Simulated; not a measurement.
# SiC (P6_3mc): Al_Si, q = −1, part 2 of 2

One charge state (−1) of a substitutional impurity in SiC (P6_3mc), run in a cell of 108 host atoms with 1 Si taken out and 1 Al put in.

Plane-wave PAW DFT, r2SCAN and HSE06; relaxation and single points of a defect supercell at fixed charge in a uniform background.

So far: The starting structure; Relaxing the atoms, r2SCAN.

In doubt: a hybrid run on one k-point, which bears on gaps, levels and energies.

## (3) Geometry, HSE06

Level of this step: plane-wave PAW DFT, HSE06; relaxation of all atoms of a supercell at fixed charge in a uniform background; PAW set soft_1.

A change of functional changes the forces, most of all where a carrier localises, so the structure is relaxed again under HSE06.

File qm1.hrelax/input.yaml:

```yaml
crystal:
  checkpoint: "../qm1.relax.run"
  host: checkpoint
total_charge: -1
basis:
  ecutwfc: 420
  xc_grid: 2
hamiltonian:
  xc: hse06
  pseudopotentials: { kind: paw, paw: { folder: soft_1 } }
kpoints:
  mp_grid: { grid: [1, 1, 1], shift: [0.25, 0.25, 0.25] }
scf:
  occupations: { method: fixed }
  max_iter: 60
output:
  forces: true
  charged_corrections:
    epsilon: [7.09, 7.09, 7.35]
    static_epsilon: [10.43, 10.43, 10.95]
    defect_position: [0.666667, 0.666667, 0.499722]
relax:
  f_tol: 0.03
  max_steps: 40
  escape_saddle: false
checkpoint:
  write: "../qm1.hrelax.run"
  compress: false
  write_wavefunctions: true
  write_every: 100000
```

On the command line:

```sh
$ dft run input.yaml --threads 8 --pin off --max-ram 18841MiB --backend cpu --events-out ev --progress --plain --runs-dir out
```

Numbers of over 12 decimals in the logs are rounded to 6 here.

Log:

```text
[...]
Warning: kpoints.mp_grid.shift: disabling space-group detection — at a shift other than 0 and half a step a hybrid functional's run that is held to the crystal's symmetry can end above its lowest state, and by default nothing tells of it, so the full k-mesh [...]
crystal.checkpoint: the structure is that of <dir>, a `relax` run, at its step 5: its result, under r2scan at a charge of -1 e; 108 atoms read, 0 with a starting moment; this deck's functional is hse06; no density is read with it (checkpoint.read); [...]
exact exchange: scf.exx.singularity resolves to wigner_seitz, which cuts the screened interaction at the faces of the exchange supercell's Wigner-Seitz cell, so that each pair interacts once, at the shortest of its separations (the periodic images that this [...]
[...]
davidson cushion auto → on  (no smearing: the cushion is to keep the highest requested band from converging to the state above it; pin scf.eigensolver.cushion to override)
Crystal: 108 atoms, lattice volume = 1116.095 Å³
Basis set: ecut = 420 eV, 21747 PW (Γ), exchange–correlation on 128×128×216 points (8 copies of the dense FFT grid, shifted against one another)
Bands: 324, of which v1, the nominal top of the filled ones, is band 216 counted from 1 (215 counted from 0)
Symmetry: 1 space group operations
k-points: 1
[...]
SCF iter   1: F=—  HF=-47880.248807 eV  |F-HF|=—  |Δ(HF+E_count)|=         —  Δρ=1.37e-1  dr2=2.58e2  ethr=1.00e-1  ⟨swp⟩=6.0  Hψ=1285  notcnv=0
[...]
SCF iter  14: F=-47801.334953 eV  HF=-47801.334953 eV  |F-HF|=5.56e-8  |Δ(HF+E_count)|=   1.19e-9  Δρ=1.28e-6  dr2=6.49e-8  ethr=4.14e-11  ⟨swp⟩=5.0  Hψ=1069  notcnv=0
SCF 1 converged in 14 iterations: F = -47801.334953 eV  dr2 = 6.49e-8
[...]
Exchange kernel: α = 0.2500, screened, ω = 0.2079 Å⁻¹, Wigner–Seitz truncation, v(0) = 889.3180 eV·Å³, q-mesh 1×1×1, nearest image of the exchange supercell L = 9.24 Å, pair-density grid 40×40×72, without the augmentation charges, whose exchange is taken in [...]
Frozen-core exchange: fock
[...]
SCF iter   7: F=-47836.025864 eV  HF=-47836.025887 eV  |F-HF|=2.28e-5  |Δ(HF+E_count)|=   9.49e-5  Δρ=5.02e-5  dr2=5.36e-5  ethr=8.02e-8  ⟨swp⟩=3.0  Hψ=771  notcnv=0
SCF 2 stopped early in 7 iterations: F = -47836.025864 eV  dr2 = 5.36e-5
  Residual-converged pass: ⟨swp⟩=4.0  Hψ=1015  notcnv=0  max |occ|·‖R‖ = 5.1e-6 eV (tolerance 6.7e-6 eV)  dr2=5.27e-5  dr2_onsite=4.20e-7  max |Δocc| = 0.0e0
hybrid outer 1: dexx = +1.415e-1 eV, tail = 1.15e-4 eV
SCF iter   1: F=—  HF=-47836.025113 eV  |F-HF|=—  |Δ(HF+E_count)|=         —  Δρ=1.89e-5  dr2=1.55e-5  ethr=1.33e-7  ⟨swp⟩=5.0  Hψ=791  notcnv=0
[...]
SCF iter   5: F=-47836.025111 eV  HF=-47836.025111 eV  |F-HF|=4.40e-9  |Δ(HF+E_count)|=   5.89e-8  Δρ=1.60e-6  dr2=1.92e-8  ethr=6.55e-11  ⟨swp⟩=7.0  Hψ=846  notcnv=0  defer=10
SCF 3 converged in 5 iterations: F = -47836.025111 eV  dr2 = 1.92e-8
[...]
hybrid outer 2: dexx = +8.115e-7 eV, tail = 4.16e-8 eV, Δε = 1.10e-3 eV (about 3.36e-5 eV left of the loop's levels), ΔF = 3.83e-3 eV/Å (tail 3.28e-4)
relax step   1: F+E_penalty+E_count = -47836.02511157 eV  Δ(F+E_penalty+E_count) = +0.000e0 eV  max|allowed force component| = 3.819e-2 eV/Å  Δτ_max = 0.0000 Å  (26 SCF iters, accepted)
[...]
SCF iter   9: F=-47836.025388 eV  HF=-47836.025388 eV  |F-HF|=3.29e-8  |Δ(HF+E_count)|=   2.61e-7  Δρ=2.29e-6  dr2=7.09e-8  ethr=1.55e-10  ⟨swp⟩=4.0  Hψ=888  notcnv=0
SCF 4 converged in 9 iterations: F = -47836.025388 eV  dr2 = 7.09e-8
[...]
hybrid outer 1: dexx = +3.540e-4 eV, tail = 2.09e-7 eV
SCF iter   1: F=—  HF=-47836.025385 eV  |F-HF|=—  |Δ(HF+E_count)|=         —  Δρ=2.83e-6  dr2=6.26e-8  ethr=2.41e-10  ⟨swp⟩=10.0  Hψ=834  notcnv=0
SCF iter   2: F=-47836.025385 eV  HF=-47836.025385 eV  |F-HF|=4.21e-8  |Δ(HF+E_count)|=   5.90e-9  Δρ=1.29e-6  dr2=4.85e-8  ethr=1.44e-11  ⟨swp⟩=5.0  Hψ=928  notcnv=0
SCF 5 converged in 2 iterations: F = -47836.025385 eV  dr2 = 4.85e-8
[...]
relax step   2: F+E_penalty+E_count = -47836.02538538 eV  Δ(F+E_penalty+E_count) = -2.738e-4 eV  max|allowed force component| = 1.272e-2 eV/Å  Δτ_max = 0.0020 Å  (11 SCF iters, accepted)
hybrid SCF converged: 2 outer / 11 inner (+0 warm-up), last move |dexx| = 5.98e-9 eV, tail = 9.85e-8 eV
Stability not checked: this state was not tested for a lower state beside it, because the functional holds exact exchange (a hybrid, or Hartree-Fock), whose exchange loop this test does not read (fock_operator; see scf.lower_state_search)
Free energy (F): -47836.025385 eV
[...]
Internal energy: -47836.025385 eV  (E = F + TS)
E sigma→0 (E₀):  -47836.025385 eV
Fermi energy:    8.711725 eV
[...]
--- Forces (eV/Å), atoms counted from 1 ---
  atom   1  Si    -0.00036885     0.00068026     0.00102040
  atom   2  Si    -0.00119034     0.00020906     0.00143869
  [... 2 atoms left out ...]
  atom   5  Si    -0.00138180     0.00184165    -0.00319636
  [... 23 atoms left out ...]
  atom  29  Si    -0.00052380    -0.00032723    -0.00210710
  [... 23 atoms left out ...]
  atom  53  Si    -0.00118071     0.00043558    -0.00219554
  [... 5 atoms left out ...]
  atom  59  C     -0.00031025    -0.01271574     0.00125402
  [... 3 atoms left out ...]
  atom  63  Si    -0.00002625     0.00078508     0.00358179
  [... 7 atoms left out ...]
  atom  71  C     -0.00950641     0.00452322     0.00193620
  [... 17 atoms left out ...]
  atom  89  Si    -0.00009669     0.00056636    -0.00236722
  [... 11 atoms left out ...]
  atom 101  Al     0.00066512     0.00062756    -0.00262138
  [... 2 atoms left out ...]
  atom 104  C     -0.00042285    -0.00010619    -0.00798448
  [... 2 atoms left out ...]
  atom 107  C      0.01023147     0.00508307     0.00100407
  [... 1 atom left out ...]
  max |Σ_I F_I| component: 6.66e-5 eV/Å
[...]
--- Band table (eV) ---
[...]
guard bands above this table: 30 of the run's 324 bands. The solve was not asked for them (output.publish_guard_bands: true or output.eigenvalues: true publishes all)
--- Relaxed structure (2 steps of the walk, 2 accepted, 0 SCFs on fresh bases) ---
  F+E_penalty+E_count = -47836.02538538 eV   max|allowed force component| = 1.272e-2 eV/Å
  atoms:
    - { symbol: Si, position: [0.111588, 0.221387, 0.832559] }
    - { symbol: Si, position: [0.221733, 0.111274, 0.333365] }
    [... 2 atoms left out ...]
    - { symbol: Si, position: [-0.000121, -0.001555, 0.500380] }
    [... 23 atoms left out ...]
    - { symbol: Si, position: [-3.536978396267987e-5, 0.668483, 0.500376] }
    [... 23 atoms left out ...]
    - { symbol: Si, position: [0.334601, 0.333162, 0.500382] }
    [... 5 atoms left out ...]
    - { symbol: C, position: [0.550700, 0.435022, 0.543338] }
    [... 3 atoms left out ...]
    - { symbol: Si, position: [0.554964, 0.777994, 0.665512] }
    [... 7 atoms left out ...]
    - { symbol: C, position: [0.550835, 0.782241, 0.543350] }
    [... 17 atoms left out ...]
    - { symbol: Si, position: [0.664572, 0.333084, 0.500377] }
    [... 11 atoms left out ...]
    - { symbol: Al, position: [0.666289, 0.666729, 0.499333] }
    [... 2 atoms left out ...]
    - { symbol: C, position: [0.666054, 0.666968, 0.368452] }
    [... 2 atoms left out ...]
    - { symbol: C, position: [0.898046, 0.782384, 0.543337] }
    [... 1 atom left out ...]
```

Run time: 6 min. Hardware: 8 threads of Arm Neoverse V2, shared host; peak memory 3.5 GiB; 46 min of CPU time.

No atom moved by 0.005 Å in the relaxation.

The largest force component ends at 0.0127 eV/Å, within the tolerance of 0.03 eV/Å. The energy fell by 0.00 eV.

Neighbours of Al101 at the end:

```
atom  distance (Å)
 C71         1.963
 C59         1.969
C107         1.969
C104         1.977
Si53         3.072
 Si5         3.072
Si65         3.073
Si77         3.073
Si89         3.074
Si29         3.074
Si62         3.078
Si50         3.078
Si98         3.078
Si63         3.078
Si99         3.084
Si51         3.085
```

## (4) Single point

This run also reports how far each state near the gap is spread.

File qm1.hybq/input.yaml:

```yaml
crystal:
  checkpoint: "../qm1.hrelax.run"
  host: checkpoint
total_charge: -1
basis:
  ecutwfc: 420
  xc_grid: 2
hamiltonian:
  xc: hse06
  pseudopotentials: { kind: paw, paw: { folder: soft_1 } }
kpoints:
  mp_grid: { grid: [1, 1, 1], shift: [0.25, 0.25, 0.25] }
scf:
  occupations: { method: fixed }
  max_iter: 60
output:
  forces: true
  charged_corrections:
    epsilon: [7.09, 7.09, 7.35]
    static_epsilon: [10.43, 10.43, 10.95]
    defect_position: [0.666667, 0.666667, 0.499722]
  eigenvalues: true
  eigenstates: { localisation: true }
  populations: true
checkpoint:
  read: "../qm1.hrelax.run"
  write: "../qm1.hybq.run"
  compress: false
  write_wavefunctions: false
  write_every: 100000
```

Log:

```text
[...]
Crystal: 108 atoms, lattice volume = 1116.095 Å³
Basis set: ecut = 420 eV, 21747 PW (Γ), exchange–correlation on 128×128×216 points (8 copies of the dense FFT grid, shifted against one another)
Bands: 324, of which v1, the nominal top of the filled ones, is band 216 counted from 1 (215 counted from 0)
Symmetry: 1 space group operations
k-points: 1
[...]
Stability of the state it starts from, as read at its close in the unpolarized treatment: not read, because the functional holds exact exchange (a hybrid, or Hartree-Fock), whose exchange loop this test does not read (fock_operator)
[...]
Frozen-core exchange: fock
[...]
SCF iter   3: F=-47836.025385 eV  HF=-47836.025385 eV  |F-HF|=6.62e-10  |Δ(HF+E_count)|=   2.67e-8  Δρ=5.99e-7  dr2=1.88e-9  ethr=1.60e-12 (applied; sched 1.00e-12)  ⟨swp⟩=3.0  Hψ=1629  notcnv=0
SCF 1 converged in 3 iterations: F = -47836.025385 eV  dr2 = 1.88e-9
[...]
atom 101  Al     0.00067217     0.00062352    -0.00265353
[...]
atom 104  C     -0.00041243    -0.00011205    -0.00794472
[...]
atom 107  C      0.01020692     0.00505687     0.00101014
  [... 1 atom left out ...]
  max |Σ_I F_I| component: 3.36e-5 eV/Å
[...]
F Makov-Payne    = n/a  (the rows are of the electrons' constant alone; dft place-levels tells what screens the charge)
[...]
--- Band table (eV) ---
[...]
--- Löwdin populations: 108 sites ---
  site symbol       q [e]
     0     Si      2.9658
     1     Si      2.9661
[...]
4     Si      2.9664
[...]
28     Si      2.9672
[...]
52     Si      2.9664
[...]
58      C      5.0383
[...]
62     Si      2.9695
[...]
70      C      5.0386
  [... 17 atoms left out ...]
    88     Si      2.9673
  [... 11 atoms left out ...]
   100     Al      2.1331
  [... 2 atoms left out ...]
   103      C      5.0409
  [... 2 atoms left out ...]
   106      C      5.0382
  [... 1 atom left out ...]
  spilling = 0.009980 (of n_electrons = 432.000000)
[key lines of the parts left out:]
Free energy (F): -47836.025385 eV
Fermi energy:    8.711739 eV
```

Wall time 2.5 min (8 threads); peak memory 3.8 GiB; 19 min of CPU time.

States next to the filling edge at the first k-point, on the run's own zero (eigenstates.tsv). The participation number counts the atoms that a state is spread over, of 108; bands count from 0.

```
spin  band  energy (eV)  occupation  participation  largest share on  share
both   210        8.192        2.00           65.1                C8   0.03
both   211        8.263        2.00           62.4              C107   0.05
both   212        8.388        2.00           70.8               C95   0.03
both   213        8.449        2.00           57.7              C107   0.06
both   214        8.611        2.00           32.1               C59   0.09
both   215        8.712        2.00           34.4               C71   0.11
both   216       12.257        0.00           84.4              Si76   0.02
both   217       12.275        0.00           91.9               Si4   0.02
both   218       12.575        0.00           90.7              Si75   0.02
both   219       12.599        0.00           82.6               Si3   0.02
both   220       12.829        0.00          102.1              Si18   0.01
```

Under HSE06 at one point at (¼, ¼, ¼), the highest filled state is spread over 34 of 108 atoms, and the lowest empty one, 3.55 eV above it, is spread over 84 of 108 atoms.

Valence electrons by atom (Löwdin), nearest atoms first, with the excess over far atoms of the same element, which can also hold differences between inequivalent host sites (the log counts sites from 0):

```
 atom  distance from the centre (Å)  electrons  excess
Al101                          0.01      2.133       -
 C107                          1.96      5.038   0.079
  C71                          1.96      5.039   0.080
  C59                          1.97      5.038   0.080
 C104                          1.98      5.041   0.082
 Si29                          3.07      2.967  -0.007
  Si5                          3.07      2.966  -0.008
 Si89                          3.07      2.967  -0.007
```

## (5) Results

| Item | Value |
| --- | --- |
| charge | −1 |
| total moment | none, the run has no spin polarisation |
| energy gained in the first finished relaxation of this state as set up | 4.29 eV, from the randomly displaced start |
| largest displacement from the ideal sites (HSE06) | 0.09 Å, counted against the far atoms |
| neighbours of Al101 (HSE06) | C 1.96, C 1.97, C 1.97, C 1.98, Si 3.07, Si 3.07, Si 3.07, Si 3.07, Si 3.07, Si 3.07, Si 3.08, Si 3.08, Si 3.08, Si 3.08 Å |
| move of Al101 off its site | 0.01 Å |
| highest filled state at the first k-point | spread over 34 of 108 atoms |
| lowest empty state at the first k-point | 3.55 eV above it, spread over 84 of 108 atoms |

At charge −1 the cell relaxes by 4.29 eV from its start (a figure that depends in part on that start) in its first finished relaxation; after the last one (HSE06) atoms stand up to 0.09 Å from the ideal sites; at the first k-point the highest filled state is spread over 34 of 108 atoms and the lowest empty one lies 3.55 eV above it. The energy fell by 4.289 eV from the randomly displaced start; against the sites as typed, C104 ends farthest off, by 0.09 Å, once the mean shift is taken out. Limits: one k-point off the zone centre stands for the whole zone.

[Logs are printed without paths, hosts, clocks, repeated set-up lines and the standing remarks that a program may print on its own settings, such as how far it seeks lower states.]

[Hosts, paths, dates, database ids (printed as entryN), source tags and the programs' standing remarks are cut or masked in the printed files.]

[A defect's name tells the site on which it was built; relaxed atoms can leave that site.]

[For some hosts the program warned that the k-mesh of the response run may be too coarse for force constants and the static dielectric constant; such warnings are not shown here.]
